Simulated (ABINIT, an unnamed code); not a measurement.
# Excitons of BaO (Fm-3m): kernels and approximations, part 2 of 3

Wanted: excitons and ε₂ of BaO (Fm-3m), with cost.

ABINIT 10.8.3 and the unnamed code; PBE and many-body steps on it, plane waves. Known limits of the many-body steps: not at the basis limit; no spin-orbit coupling; bindings not settled in the k mesh.

So far. Step 4 (Self-energy, 6×6×6 mesh, 120 bands, screening to 179.6 …): The gap on the mesh goes from 1.94 eV to 2.91 eV, a correction of +0.97 eV. Step 6 (Dielectric constant by perturbation theory): The field response gives a mean ε∞ of 4.21, which the model screening below takes as its input.

The database entry behind the starting cell differs from later determinations by our own check (about 0.7 % short), so it need not match the best structure at ambient conditions.

**7. Model screening**

This step: ABINIT 10.8.3; Bethe-Salpeter equation on PBE with a scissors shift, plane waves, norm-conserving pseudopotentials.

Contents of run.abi:

```
acell 3*1.0 Angstrom
rprim 
  -0.000000000000 2.750000000000 2.750000000000
  2.750000000000 -0.000000000000 2.750000000000
  2.750000000000 2.750000000000 -0.000000000000
ntypat 2
znucl 56 8
natom 2
typat 1 2
xred 
  0.000000000000 0.000000000000 0.000000000000
  0.500000000000 0.500000000000 0.500000000000
pp_dirpath "pseudos"
pseudos "Ba.upf, O.upf"
ecut 36
ngkpt 6 6 6
nshiftk 1
shiftk 0 0 0
kptopt 1
chksymbreak 0
istwfk *1
occopt 1
irdwfk 1
optdriver 99
bs_calctype 1
mbpt_sciss 0.971 eV
bs_loband 6
nband 11
bs_exchange_term 1
bs_coulomb_term 21
bs_coupling 0
bs_algorithm 2
bs_freq_mesh 0 9 0.05 eV
zcut 0.15 eV
ecuteps 4
ecutwfn 18
inclvkb 2
mdf_epsinf 4.2
irdden 1
bs_haydock_niter 300
bs_haydock_tol -0.02 0
indata_prefix "in"
outdata_prefix "out"
tmpdata_prefix "tmp"
```

Started as:

```console
> OMP_NUM_THREADS=1 mpirun -n 4 abinit run.abi > log
```

Numbers of over 12 decimals in the logs are rounded to 6 here.

The program printed:

```text
.Version 10.8.3 of ABINIT. v10.8.2 released Aug 2026.

 Symmetries : space group Fm -3 m (#225); Bravais cF (face-center cubic)
[... echo of the input left out ...]
== DATASET  1 ==================================================================
-   mpi_nproc: 4, omp_nthreads: 1 (-1 if OMP is not activated)

--- !DatasetInfo
iteration_state: {dtset: 1, }
dimensions: {natom: 2, nkpt: 16, mband: 11, nsppol: 1, nspinor: 1, nspden: 1, mpw: 1034, }
cutoff_energies: {ecut:  18.0, pawecutdg:  -1.0, }
electrons: {nelect:   1.60000000E+01, charge:   0.00000000E+00, occopt:   1.00000000E+00, tsmear:   1.00000000E-02, }

 Exciton: Calculation of dielectric properties by solving the Bethe-Salpeter equation
 in frequency domain and reciprocal space on a transitions basis set.
 Based on a program developed by L. Reining, V. Olevano, F. Sottile,
 S. Albrecht, and G. Onida. Incorporated in ABINIT by M. Giantomassi.

.Using double precision arithmetic ; gwpc =  8

[... cell and pseudopotentials left out ...]
--------------------------------------------------------------------------------

 ==== K-mesh for the wavefunctions ====
 Number of points in the irreducible wedge :    16
[... list of points left out ...]
 Together with 48 symmetry operations and time-reversal symmetry
 yields   216 points in the full Brillouin Zone.

 ==== Q-mesh for the screening function ====
 Number of points in the irreducible wedge :    16
[... list of points left out ...]
 Together with 48 symmetry operations and time-reversal symmetry
 yields   216 points in the full Brillouin Zone.

 vcoul_init : cutoff-mode = AUXILIARY_FUNCTION
 q-points for optical limit:   1
     1)      0.000010    0.000020    0.000030
 setmesh: FFT mesh size selected  =    24x   24x   24
[...]
q = (  0.000000  0.000000  0.955039) [r.l.u.]
 q = (  0.000000  0.827088  0.827088) [r.l.u.]
 q = (  0.827088  0.000000  0.827088) [r.l.u.]
 q = (  0.827088  0.827088  0.000000) [r.l.u.]
 Number of electrons calculated from density =   15.9908; Expected =   16.0000
 average of density, n =  0.056970
 r_s =    1.6122
 omega_plasma =   23.0239 [eV]

. Writing resonant excitonic Hamiltonian on file out_BSR; file size=   0.03 [Gb].
 Writing KS-RPA macroscopic dielectric function without local fields to file: out_RPA_NLF_MDF
 Writing GW-RPA macroscopic dielectric function without local fields to file: out_GW_NLF_MDF
 >>> Haydock algorithm converged twice within haydock_tol=  -2.00E-02 after less than 100 iterations.
 >>> Haydock algorithm converged twice within haydock_tol=  -2.00E-02 after less than 100 iterations.
 >>> Haydock algorithm converged twice within haydock_tol=  -2.00E-02 after less than 100 iterations.
 >>> Haydock algorithm converged twice within haydock_tol=  -2.00E-02 after less than 100 iterations.
 >>> Haydock algorithm converged twice within haydock_tol=  -2.00E-02 after less than 100 iterations.
 >>> Haydock algorithm converged twice within haydock_tol=  -2.00E-02 after less than 100 iterations.
 Writing EXC Macroscopic dielectric function to file: out_EXC_MDF

 Macroscopic dielectric function:
 omega [eV] <KS_RPA_nlf>  <GW_RPA_nlf>  <BSE>
   0.0000   2.8328   0.0000   2.5491   0.0000   2.8098   0.0000
   0.0500   2.8331   0.0012   2.5492   0.0006   2.8100   0.0011
   0.1000   2.8337   0.0025   2.5496   0.0013   2.8106   0.0022
[...]
0.4000   2.8460   0.0101   2.5559   0.0051   2.8215   0.0089
   0.4500   2.8496   0.0115   2.5577   0.0058   2.8246   0.0101

== END DATASET(S) ==============================================================
================================================================================

 -outvars: echo values of variables after computation  --------
           etotal      0.0000000000E+00
            nband          11
             nkpt          16
          spgroup         225
 [... the other variables as echoed above ...]

 Calculation completed.
```

Numbers from this step:

```
direct gap of the transition levels : 2.909 eV
transitions in the window           : 1944
Coulomb term of one mesh cell       : 0.4678 eV
```

The ε₂ has structure finer than the step of the table below, so its rows give means over 0.2 eV, whole bins alone (the curve runs from 0 to 9 eV). Peaks (eV: height): BSE 3.20: 1.51, 3.75: 1.67, 4.55: 2.76, 5.50: 5.22, 6.65: 4.73, 7.55: 3.89, 8.10: 4.13; no electron-hole interaction 4.30: 1.51, 5.30: 2.03, 6.10: 2.71, 7.50: 5.24, 8.10: 4.66, 8.65: 5.25; Kohn-Sham, no shift 3.30: 1.51, 4.35: 2.02, 5.10: 2.69, 6.55: 5.30, 7.10: 4.67, 7.65: 5.21.

Mean over the three Cartesian directions of q; broadening 0.15 eV; transition window only. Limits: finite bands, cutoff and mesh; no spin-orbit coupling; exciton not shown settled in the k mesh. Table of ε₂ by photon energy; means over each step:

```
photon energy (eV)      BSE  no electron-hole interaction  Kohn-Sham, no shift
               0.2  0.00439                       0.00254              0.00497
               0.4  0.00892                       0.00511               0.0102
               0.6   0.0138                        0.0078               0.0158
               0.8   0.0191                        0.0107               0.0224
               1.0   0.0252                        0.0138               0.0304
               1.2   0.0326                        0.0173               0.0411
               1.4   0.0417                        0.0212               0.0568
               1.6   0.0541                        0.0260               0.0843
               1.8   0.0722                        0.0318                0.148
               2.0    0.102                        0.0394                0.366
               2.2    0.164                        0.0499                0.568
               2.4    0.349                        0.0661                0.386
               2.6    0.844                        0.0960                0.646
               2.8    0.691                         0.170                0.815
               3.0    0.742                         0.425                0.593
               3.2     1.36                         0.546                 1.11
               3.4    0.895                         0.394                 1.28
               3.6     1.06                         0.723                0.665
               3.8     1.54                         0.768                0.613
               4.0    0.962                         0.620                 1.19
               4.2    0.852                          1.22                 1.82
               4.4     1.71                          1.18                 1.82
               4.6     2.59                         0.623                 1.16
               4.8     2.04                         0.655                 1.49
               5.0     1.61                          1.31                 2.37
               5.2     1.84                          1.87                 2.37
               5.4     4.08                          1.72                 1.93
               5.6     3.96                          1.13                 2.24
               5.8     2.30                          1.62                 2.53
               6.0     2.22                          2.46                 3.33
               6.2     2.47                          2.27                 3.93
               6.4     3.90                          1.94                 4.34
               6.6     4.70                          2.30                 4.87
               6.8     4.04                          2.61                 3.85
               7.0     3.65                          3.42                 4.39
               7.2     2.83                          4.02                 4.57
               7.4     3.53                          4.48                 4.14
               7.6     3.77                          4.71                 4.76
               7.8     3.28                          3.87                 4.37
               8.0     3.56                          4.47                 3.81
               8.2     3.64                          4.53                 3.03
               8.4     2.67                          4.11                 1.79
               8.6     2.41                          4.90                 1.16
               8.8     1.53                          4.17                0.803
```

**8. Empty states on the mesh, 6×6×6 mesh, 22 bands**

This step: DFT, PBE, plane waves, norm-conserving pseudopotentials.

Contents of run.abi:

```
acell 3*1.0 Angstrom
rprim 
  -0.000000000000 2.750000000000 2.750000000000
  2.750000000000 -0.000000000000 2.750000000000
  2.750000000000 2.750000000000 -0.000000000000
ntypat 2
znucl 56 8
natom 2
typat 1 2
xred 
  0.000000000000 0.000000000000 0.000000000000
  0.500000000000 0.500000000000 0.500000000000
pp_dirpath "pseudos"
pseudos "Ba.upf, O.upf"
ecut 36
ngkpt 6 6 6
nshiftk 1
shiftk 0.11 0.21 0.31
kptopt 3
chksymbreak 0
iscf -2
irdden 1
istwfk *1
nband 22
nbdbuf 4
tolwfr 1e-09
nstep 60
prtvol 0
indata_prefix "in"
outdata_prefix "out"
tmpdata_prefix "tmp"
```

The program printed:

```text
.Version 10.8.3 of ABINIT. v10.8.2 released Aug 2026.

 Symmetries : space group Fm -3 m (#225); Bravais cF (face-center cubic)
[... echo of the input left out ...]
== DATASET  1 ==================================================================
-   mpi_nproc: 4, omp_nthreads: 1 (-1 if OMP is not activated)

--- !DatasetInfo
iteration_state: {dtset: 1, }
dimensions: {natom: 2, nkpt: 216, mband: 22, nsppol: 1, nspinor: 1, nspden: 1, mpw: 2912, }
cutoff_energies: {ecut:  36.0, pawecutdg:  -1.0, }
[...]
-0.73961   -0.34088   -0.16896   -0.16882   -0.16842    0.19330    0.19531    0.19597
   0.34990    0.38283    0.38648    0.38729    0.47137    0.47308    0.56630    0.87483
   0.87739    0.87813    1.06940    1.07415    1.09061    1.12837
 prteigrs : prtvol=0 or 1, do not print more k-points.

== END DATASET(S) ==============================================================
================================================================================

 -outvars: echo values of variables after computation  --------
            nband          22
             nkpt         216
          spgroup         225
 [... the other variables as echoed above ...]

 Calculation completed.
```

This step gave:

```
gap                                                           : 1.982 eV
k of the valence top                                          : -0.4817, -0.465, 0.0517
k of the conduction bottom                                    : 0.0183, -0.465, -0.4483
least direct gap                                              : 2.025 eV
k points computed                                             : 216
lowest point of the top converged band, above the valence top : 15.17 eV
```

On this mesh the gap is 1.982 eV.

**9. Shifted k mesh (6×6×6)**

This step: Bethe-Salpeter equation on PBE with a scissors shift, plane waves, norm-conserving pseudopotentials.

run.abi: that of step 8 with these lines changed.

```diff
@@ -20,10 +20,23 @@
 chksymbreak 0
-iscf -2
+istwfk *1
+occopt 1
+irdwfk 1
+optdriver 99
+bs_calctype 1
+mbpt_sciss 0.971 eV
+bs_loband 6
+nband 12
+bs_exchange_term 1
+bs_coulomb_term 21
+bs_coupling 0
+bs_algorithm 2
+bs_freq_mesh 0 9 0.05 eV
+zcut 0.15 eV
+ecuteps 3
+ecutwfn 18
+inclvkb 2
+mdf_epsinf 4.2
 irdden 1
-istwfk *1
-nband 22
-nbdbuf 4
-tolwfr 1e-09
-nstep 60
-prtvol 0
+bs_haydock_niter 300
+bs_haydock_tol -0.02 0
 indata_prefix "in"
```

The program printed:

```text
.Version 10.8.3 of ABINIT. v10.8.2 released Aug 2026.

 Symmetries : space group Fm -3 m (#225); Bravais cF (face-center cubic)
[... echo of the input left out ...]
== DATASET  1 ==================================================================
-   mpi_nproc: 4, omp_nthreads: 1 (-1 if OMP is not activated)

--- !DatasetInfo
iteration_state: {dtset: 1, }
dimensions: {natom: 2, nkpt: 216, mband: 12, nsppol: 1, nspinor: 1, nspden: 1, mpw: 1036, }
cutoff_energies: {ecut:  18.0, pawecutdg:  -1.0, }
electrons: {nelect:   1.60000000E+01, charge:   0.00000000E+00, occopt:   1.00000000E+00, tsmear:   1.00000000E-02, }

 Exciton: Calculation of dielectric properties by solving the Bethe-Salpeter equation
 in frequency domain and reciprocal space on a transitions basis set.
 Based on a program developed by L. Reining, V. Olevano, F. Sottile,
 S. Albrecht, and G. Onida. Incorporated in ABINIT by M. Giantomassi.

.Using double precision arithmetic ; gwpc =  8

[... cell and pseudopotentials left out ...]
--------------------------------------------------------------------------------

 ==== K-mesh for the wavefunctions ====
 Number of points in the irreducible wedge :   216
[... list of points left out ...]
 Together with 48 symmetry operations and time-reversal symmetry
 yields   216 points in the full Brillouin Zone.

 ==== Q-mesh for the screening function ====
 Number of points in the irreducible wedge :    16
[... list of points left out ...]
 Together with 48 symmetry operations and time-reversal symmetry
 yields   216 points in the full Brillouin Zone.

 vcoul_init : cutoff-mode = AUXILIARY_FUNCTION
 q-points for optical limit:   1
     1)      0.000010    0.000020    0.000030
 setmesh: FFT mesh size selected  =    20x   20x   20
[...]
q = (  0.955039  0.000000  0.000000) [r.l.u.]
 q = (  0.000000  0.955039  0.000000) [r.l.u.]
 q = (  0.000000  0.000000  0.955039) [r.l.u.]
 q = (  0.000000  0.827088  0.827088) [r.l.u.]
 q = (  0.827088  0.000000  0.827088) [r.l.u.]
 q = (  0.827088  0.827088  0.000000) [r.l.u.]
 Number of electrons calculated from density =   15.9908; Expected =   16.0000
 average of density, n =  0.056970
 r_s =    1.6122
 omega_plasma =   23.0239 [eV]

. Writing resonant excitonic Hamiltonian on file out_BSR; file size=   0.05 [Gb].
 Writing KS-RPA macroscopic dielectric function without local fields to file: out_RPA_NLF_MDF
 Writing GW-RPA macroscopic dielectric function without local fields to file: out_GW_NLF_MDF
 >>> Haydock algorithm converged twice within haydock_tol=  -2.00E-02 after 136 iterations.
 >>> Haydock algorithm converged twice within haydock_tol=  -2.00E-02 after 160 iterations.
 >>> Haydock algorithm converged twice within haydock_tol=  -2.00E-02 after 173 iterations.
 >>> Haydock algorithm converged twice within haydock_tol=  -2.00E-02 after 117 iterations.
 >>> Haydock algorithm converged twice within haydock_tol=  -2.00E-02 after 134 iterations.
 >>> Haydock algorithm converged twice within haydock_tol=  -2.00E-02 after 158 iterations.
 Writing EXC Macroscopic dielectric function to file: out_EXC_MDF

 Macroscopic dielectric function:
 omega [eV] <KS_RPA_nlf>  <GW_RPA_nlf>  <BSE>
   0.0000   3.1341   0.0000   2.8217   0.0000   3.2621   0.0000
   0.0500   3.1343   0.0013   2.8218   0.0007   3.2624   0.0014
   0.1000   3.1350   0.0025   2.8221   0.0013   3.2631   0.0028
[...]
0.4000   3.1476   0.0103   2.8288   0.0054   3.2769   0.0113
   0.4500   3.1512   0.0117   2.8307   0.0061   3.2809   0.0128

== END DATASET(S) ==============================================================
================================================================================

 -outvars: echo values of variables after computation  --------
           etotal      0.0000000000E+00
            nband          12
             nkpt         216
          spgroup         225
 [... the other variables as echoed above ...]

 Calculation completed.
```

This step gave:

```yaml
direct_gap_of_the_transition_levels: 2.995 eV
transitions_in_the_window: 2592
coulomb_term_of_one_mesh_cell: 0.4678 eV
```

Mean over the three Cartesian directions of q; broadening 0.15 eV; transition window only. Limits: finite bands, cutoff and mesh; no spin-orbit coupling; exciton not shown settled in the k mesh. The ε₂ by photon energy; read off at these points:

```csv
photon energy (eV),BSE,no electron-hole interaction,"Kohn-Sham, no shift"
0.00,0,0,0
0.20,0.00557,0.00267,0.00507
0.40,0.0113,0.00537,0.0103
0.60,0.0174,0.00817,0.0159
0.80,0.0241,0.0112,0.0224
1.00,0.0318,0.0144,0.03
1.20,0.0411,0.0180,0.0397
1.40,0.0526,0.0220,0.0530
1.60,0.0680,0.0267,0.0740
1.80,0.0899,0.0323,0.114
2.00,0.125,0.0394,0.223
2.20,0.192,0.0488,0.558
2.40,0.359,0.0623,0.483
2.60,0.966,0.0843,0.578
2.80,1.33,0.129,0.926
3.00,1.10,0.260,1.02
3.20,1.68,0.597,0.796
3.25,1.72,0.601,0.760
3.40,1.62,0.479,0.760
3.60,1.04,0.612,0.842
3.80,0.961,0.981,1.15
4.00,1.12,0.998,1.28
4.20,1.65,0.777,1.54
4.40,1.80,0.762,1.46
4.60,2.50,0.883,1.26
4.70,2.88,1.04,1.44
4.80,2.55,1.18,1.65
5.00,2.08,1.32,2.02
5.20,3.32,1.56,2.54
5.35,4.82,1.49,2.54
5.40,4.73,1.43,2.47
5.60,4.44,1.30,2.36
5.80,3.77,1.71,2.53
6.00,3.50,2.10,3.09
6.20,4.68,2.59,4.42
6.40,6.93,2.43,4.88
6.45,7.01,2.36,4.67
6.60,5.97,2.38,4.38
6.80,4.10,2.59,4.53
7.00,3.66,3.25,4.95
7.20,3.37,4.56,4.78
7.40,3.47,4.76,4.56
7.60,3.20,4.37,5.51
7.70,3.13,4.43,6.00
7.80,3.24,4.60,5.72
8.00,3.40,4.99,4.33
8.20,2.76,4.69,3.79
8.40,2.06,4.63,3.26
8.60,2.01,5.69,2.85
8.70,2.01,6.01,2.59
8.80,2.04,5.50,2.56
9.00,1.84,4.25,2.82
```

**10. Empty states on the mesh, 8×8×8 mesh, 22 bands**

This step: DFT, PBE, plane waves, norm-conserving pseudopotentials.

Contents of run.abi:

```
acell 3*1.0 Angstrom
rprim 
  -0.000000000000 2.750000000000 2.750000000000
  2.750000000000 -0.000000000000 2.750000000000
  2.750000000000 2.750000000000 -0.000000000000
ntypat 2
znucl 56 8
natom 2
typat 1 2
xred 
  0.000000000000 0.000000000000 0.000000000000
  0.500000000000 0.500000000000 0.500000000000
pp_dirpath "pseudos"
pseudos "Ba.upf, O.upf"
ecut 36
ngkpt 8 8 8
nshiftk 1
shiftk 0.11 0.21 0.31
kptopt 3
chksymbreak 0
iscf -2
irdden 1
istwfk *1
nband 22
nbdbuf 4
tolwfr 1e-09
nstep 60
prtvol 0
indata_prefix "in"
outdata_prefix "out"
tmpdata_prefix "tmp"
```

The program printed:

```text
.Version 10.8.3 of ABINIT. v10.8.2 released Aug 2026.

 Symmetries : space group Fm -3 m (#225); Bravais cF (face-center cubic)
[... echo of the input left out ...]
== DATASET  1 ==================================================================
-   mpi_nproc: 4, omp_nthreads: 1 (-1 if OMP is not activated)

--- !DatasetInfo
iteration_state: {dtset: 1, }
dimensions: {natom: 2, nkpt: 512, mband: 22, nsppol: 1, nspinor: 1, nspden: 1, mpw: 2912, }
cutoff_energies: {ecut:  36.0, pawecutdg:  -1.0, }
[...]
-0.73970   -0.34064   -0.16881   -0.16873   -0.16850    0.19449    0.19564    0.19602
   0.34849    0.38375    0.38582    0.38628    0.47089    0.47186    0.56417    0.87604
   0.87749    0.87790    1.07875    1.08147    1.09235    1.12874
 prteigrs : prtvol=0 or 1, do not print more k-points.

== END DATASET(S) ==============================================================
================================================================================

 -outvars: echo values of variables after computation  --------
            nband          22
             nkpt         512
          spgroup         225
 [... the other variables as echoed above ...]

 Calculation completed.
```

Numbers from this step:

* gap: 1.963 eV
* k of the valence top: -0.4862, -0.4737, 0.0388
* k of the conduction bottom: 0.0138, -0.4737, -0.4612
* least direct gap: 1.987 eV
* k points computed: 512
* lowest point of the top converged band, above the valence top: 15.11 eV

On this mesh the gap is 1.963 eV.

[end of part 2 of 3]

[Paths, hosts, dates, memory and timing lines, banners, echoed tables and standing remarks are left out of the program output.]

[Logs are printed without paths, hosts, clocks, repeated set-up lines and the standing remarks that a program may print on its own settings, such as how far it seeks lower states.]

[Runs of the session that timed out or met a known fault of the program may be left out.]

[Hosts, paths, dates, database ids (printed as entryN), source tags and the programs' standing remarks are cut or masked in the printed files.]

[G0W0 gaps are taken among the corrected bands and points alone; a level outside them can change the order at an edge.]

[Where the unnamed code stands beside ABINIT at settings called matched, ABINIT's density can come from a denser mesh and the files from another edition; pairs whose starting gaps differed by over 0.03 eV were left out, so agreement reads better than it is.]
